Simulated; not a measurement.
# H2PdO2 (model structure): convergence and level of theory in optics, part 2 of 2

Aim: to see which settings the spectrum of H2PdO2 (model structure) depends on, and what each costs. The cell was made here by substitution or stacking, whether or not such a phase is known.

DFT, PBE, plane-wave PAW, default files, scalar-relativistic, independent-particle optical response without local fields.

So far. Step 4 (Sum at the mesh points, 12×12×1): The static polarisability stays at 1.57 Å and the least direct gap stays at 0.784 eV, in 66 % of the base run's time. Step 5 (Settings drawn wide): The static polarisability stays at 1.57 Å, the least direct gap stays at 0.784 eV, the onset stays at 3.82 eV and the strongest peak stays at 4.44 eV, at about the same cost.

## 7. Functional r2SCAN

The geometry of step 3 again, with the functional and the cutoff changed.

One rung up from the GGA: a meta-GGA.

This step: DFT, r2SCAN, plane-wave PAW, default files, scalar-relativistic, independent-particle optical response without local fields.

The input, input.yaml:

```yaml
crystal:
  lattice:
    - [2.943241756, -0.7790970649, 0.0]
    - [0.7941836903, 2.9692785685, 0.0]
    - [0.0, 0.0, 18.48]
  atoms:
    - { symbol: Pd, position: [0.6687528191, 0.6657808921, 0.4999775774] }
    - { symbol: O, position: [-0.3475069327, 0.1658064699, 0.4262735067] }
    - { symbol: O, position: [0.6845592724, 0.1657528708, 0.5736828981] }
    - { symbol: H, position: [-0.64528144, 1.1664863297, 0.405947007] }
    - { symbol: H, position: [0.9821801512, 0.1650797175, 0.594052993] }
kpoints:
  mp_grid: { grid: [9, 9, 1] }
scf:
  occupations: { method: fixed }
hamiltonian:
  xc: r2scan
  pseudopotentials: { kind: paw }
output:
  optics:
    e_range: [0, 12]
    de: 0.05
    sigma: 0.1
    nscf_kmesh: { grid: [12, 12, 1] }
    bands: { spectra_wanted_up_to: 12 }
```

Total energies of two functionals don't compare. The cutoff isn't typed and follows the default for these files.

Run with:

```console
$ dft run input.yaml --threads 4 --pin off --max-ram 8192MiB --backend cpu --events-out ev --progress --plain --runs-dir out
```

Numbers of over 12 decimals in the logs are rounded to 6 here.

The log of the run:

```text
[...]
Crystal: 5 atoms, lattice volume = 172.937 Å³
Basis set: ecut = 500 eV, 4407 PW (Γ), exchange–correlation on 96×96×540 points (64 copies of the dense FFT grid, shifted against one another)
Bands: 21, of which v1, the nominal top of the filled ones, is band 16 counted from 1 (15 counted from 0)
[...]
k-points: 41 of 81 (time reversal used)
[...]
SCF 1 converged in 12 iterations: F = -8153.321636 eV  dr2 = 5.91e-13
[...]
SCF converged after 12 iterations
Free energy (F): -8153.321636 eV
[...]
Fermi energy:    -1.394247 eV
[...]
(head of the table of spectra)
# eps_inf(xx yy zz) = 1.932006 2.137848 1.943551
# eps_inf_bands = all
# eps_inf_summed_bands(xx yy zz) = 1.831980 2.032809 1.836696
# eps_inf_completed(xx yy zz) = 1.932006 2.137848 1.943551
# k_sum = mesh_cells
# eps2_relative_error = 0.0007
# eps_inf_relative_error = 0.0052
# f_sum_n_eff(xx yy zz) = 11.294225 11.071053 10.874720 of n_electrons = 32.000000
# f_sum_n_eff_momentum_only(xx yy zz) = 8.940104 8.556212 8.336480
# n_bands = 41
# n_bands_set_by = photon_energy
# valid_up_to_ev = 14.871753
# evaluated_top_ev = 108.450000
# all_electron_strengths = true
# band_completion = completed
# lanczos_steps = 11
# wanted_up_to_ev = 12.000000
# change_inside_cells = 0.0022 (estimated)
```

Run time: 35 s. Hardware: 4 threads of Intel Xeon Gold 6455B (Sapphire Rapids), shared host; peak memory 1.7 GiB.

Numbers from this step:

* static polarisability along x: 1.371 Å
* onset (0.5 % absorbance, or the direct gap if higher): 4.325 eV
* strongest absorbance peak: 4.943 eV
* peak absorbance: 18.44 %
* least direct gap on the mesh: 1.101 eV
* bands summed: 41
* spectra valid up to: 14.87 eV
* program's estimate of the k-sum error in Im epsilon: 0.07 %

The absorbance of the free sheet, E ∥ x has structure finer than the step of the table below, so its rows give means over 0.5 eV, whole bins alone (the curve runs from 0 to 12 eV). Peaks (eV: height): base run 4.45: 17.7, 11.90: 9.18; functional r2SCAN 4.95: 18.4, 10.85: 5.50.

The runs together, line E ∥ x. Table of absorbance of the free sheet, E ∥ x by photon energy; means over each step:

| photon energy (eV) | base run (%) | functional r2SCAN (%) |
| --- | --- | --- |
| 0.5 | 2.4e-5 | 0 |
| 1.0 | 0.00198 | 2.5e-4 |
| 1.5 | 0.00176 | 0.00203 |
| 2.0 | 0.0458 | 0.00230 |
| 2.5 | 0.0755 | 0.0594 |
| 3.0 | 0.0777 | 0.0732 |
| 3.5 | 0.0327 | 0.0718 |
| 4.0 | 4.84 | 0.0247 |
| 4.5 | 13.8 | 4.92 |
| 5.0 | 6.97 | 13.9 |
| 5.5 | 4.34 | 7.13 |
| 6.0 | 3.50 | 4.05 |
| 6.5 | 2.60 | 3.80 |
| 7.0 | 1.72 | 2.69 |
| 7.5 | 1.53 | 1.74 |
| 8.0 | 1.54 | 1.48 |
| 8.5 | 2.51 | 1.43 |
| 9.0 | 3.88 | 1.46 |
| 9.5 | 4.30 | 3.56 |
| 10.0 | 5.09 | 4.21 |
| 10.5 | 4.78 | 4.98 |
| 11.0 | 4.46 | 5.34 |
| 11.5 | 5.55 | 4.46 |

The static polarisability goes from 1.57 to 1.37 Å, the least direct gap goes from 0.784 to 1.10 eV, the onset goes from 3.82 to 4.33 eV and the strongest peak goes from 4.44 to 4.94 eV, at 2.0 times the base run's time.

## 8. Coarser mesh, 8×8×1

A change of the response mesh tests the sum over the zone.

This step: DFT, PBE, plane-wave PAW, default files, scalar-relativistic, independent-particle optical response without local fields.

Changes to input.yaml since step 7:

```diff
@@ -16,3 +16,3 @@
 hamiltonian:
-  xc: r2scan
+  xc: pbe
   pseudopotentials: { kind: paw }
@@ -23,3 +23,3 @@
     sigma: 0.1
-    nscf_kmesh: { grid: [12, 12, 1] }
+    nscf_kmesh: { grid: [8, 8, 1] }
     bands: { spectra_wanted_up_to: 12 }
```

The log of the run:

```text
[...]
Crystal: 5 atoms, lattice volume = 172.937 Å³
Basis set: ecut = 420 eV, 3365 PW (Γ)
Bands: 21, of which v1, the nominal top of the filled ones, is band 16 counted from 1 (15 counted from 0)
[...]
k-points: 41 of 81 (time reversal used)
[...]
SCF 1 converged in 11 iterations: F = -8137.969065 eV  dr2 = 5.93e-12
[...]
SCF converged after 11 iterations
Free energy (F): -8137.969065 eV
[...]
Fermi energy:    -1.049901 eV
[...]
(head of the table of spectra)
# eps_inf(xx yy zz) = 2.070780 2.292712 2.065164
# eps_inf_bands = all
# eps_inf_summed_bands(xx yy zz) = 1.972937 2.191199 1.962143
# eps_inf_completed(xx yy zz) = 2.070780 2.292712 2.065164
# k_sum = mesh_cells
# eps2_relative_error = 0.0013
# eps_inf_relative_error = 0.0057
# f_sum_n_eff(xx yy zz) = 11.297397 11.245332 11.070419 of n_electrons = 32.000000
# f_sum_n_eff_momentum_only(xx yy zz) = 9.674806 9.378073 9.240750
# n_bands = 42
# n_bands_set_by = photon_energy
# valid_up_to_ev = 14.324472
# evaluated_top_ev = 105.550000
# all_electron_strengths = true
# band_completion = completed
# lanczos_steps = 10
# wanted_up_to_ev = 12.000000
# change_inside_cells = 0.0030 (estimated)
```

Run time: 11 s. Hardware: 4 threads; peak memory 1 GiB; 43 s of CPU time.

Read-outs, printed or worked out from the files:

- static polarisability along x: 1.575 Å
- onset (0.5 % absorbance, or the direct gap if higher): 3.824 eV
- strongest absorbance peak: 4.437 eV
- peak absorbance: 17.74 %
- least direct gap on the mesh: 0.7915 eV
- bands summed: 42
- spectra valid up to: 14.32 eV
- program's estimate of the k-sum error in Im epsilon: 0.13 %
- electrons in the f-sum: 11.30

The absorbance of the free sheet, E ∥ x has structure finer than the step of the table below, so its rows give means over 0.5 eV, whole bins alone (the curve runs from 0 to 12 eV). Peaks (eV: height): base run 4.45: 17.7, 11.90: 9.18; coarser mesh, 8×8×1 4.45: 17.7, 11.90: 9.19.

The runs together, line E ∥ x. Absorbance of the free sheet, E ∥ x against photon energy; means over each step:

| photon energy (eV) | base run (%) | coarser mesh, 8×8×1 (%) |
| --- | --- | --- |
| 0.5 | 2.4e-5 | 2.5e-5 |
| 1.0 | 0.00198 | 0.00198 |
| 1.5 | 0.00176 | 0.00176 |
| 2.0 | 0.0458 | 0.0458 |
| 2.5 | 0.0755 | 0.0756 |
| 3.0 | 0.0777 | 0.0777 |
| 3.5 | 0.0327 | 0.0327 |
| 4.0 | 4.84 | 4.85 |
| 4.5 | 13.8 | 13.8 |
| 5.0 | 6.97 | 6.97 |
| 5.5 | 4.34 | 4.34 |
| 6.0 | 3.50 | 3.50 |
| 6.5 | 2.60 | 2.60 |
| 7.0 | 1.72 | 1.72 |
| 7.5 | 1.53 | 1.53 |
| 8.0 | 1.54 | 1.54 |
| 8.5 | 2.51 | 2.51 |
| 9.0 | 3.88 | 3.88 |
| 9.5 | 4.30 | 4.30 |
| 10.0 | 5.09 | 5.09 |
| 10.5 | 4.78 | 4.78 |
| 11.0 | 4.46 | 4.46 |
| 11.5 | 5.55 | 5.55 |

The static polarisability stays at 1.57 Å, the least direct gap goes from 0.784 to 0.792 eV, the onset stays at 3.82 eV and the strongest peak stays at 4.44 eV, in 65 % of the base run's time.

## 9. The ladder

Missteps, static runs and runs along another axis are left out of this table.

Times are for 4 threads of Intel Xeon Gold 6455B (Sapphire Rapids), shared host. Results by setting:

| no. | run | least direct gap on the mesh (eV) | static polarisability along x (Å) | time | memory (GiB) |
| --- | --- | --- | --- | --- | --- |
| 1 | spectrum | 0.7842 | 1.574 | 18 s | 1.3 |
| 2 | sum at the mesh points, 12×12×1 (k not converged) | 0.7842 | 1.574 | 12 s | 1.0 |
| 3 | settings drawn wide | 0.7842 | 1.574 | 19 s | 1.3 |
| 4 | functional r2SCAN | 1.101 | 1.371 | 35 s | 1.7 |
| 5 | coarser mesh, 8×8×1 | 0.7915 | 1.575 | 11 s | 1.0 |

## 10. Results

| Quantity | Value |
| --- | --- |
| static polarisability along x | 1.57 Å |
| onset (0.5 % absorbance, or the direct gap if higher) | 3.82 eV |
| strongest absorbance peak | 4.44 eV |
| peak absorbance | 17.7 % |

**Reading.** The static polarisability, missteps apart, moves most in “functional r2SCAN” (-13 %). It changes by under 1 % in “coarser mesh, 8×8×1”, “sum at the mesh points, 12×12×1” and “settings drawn wide”. The absorbance passes 0.5 % only at 3.82 eV, 3.04 eV above the least direct gap: the lowest transitions are weak or forbidden for this polarisation, or few states take part. Across the runs of step 9 the least direct gap on the mesh runs from 0.784 eV (settings drawn wide) to 1.10 eV (functional r2SCAN), while the wall time spans a factor of 3.1. Excitons and phonon-assisted transitions are missing, and so are local fields; PBE gaps are as a rule too small, which pulls the onset down and the polarisability up. In the base run ε includes the program's bounded estimate of what the bands above those summed add. In the base run the cell is 18.5 Å high, and the in-plane polarisability is (ε − 1) times that height over 4π; a run in another cell uses its own height.

[Logs are printed without paths, hosts, clocks, repeated set-up lines and the standing remarks that a program may print on its own settings, such as how far it seeks lower states.]

[Hosts, paths, dates, database ids (printed as entryN), source tags and the programs' standing remarks are cut or masked in the printed files.]
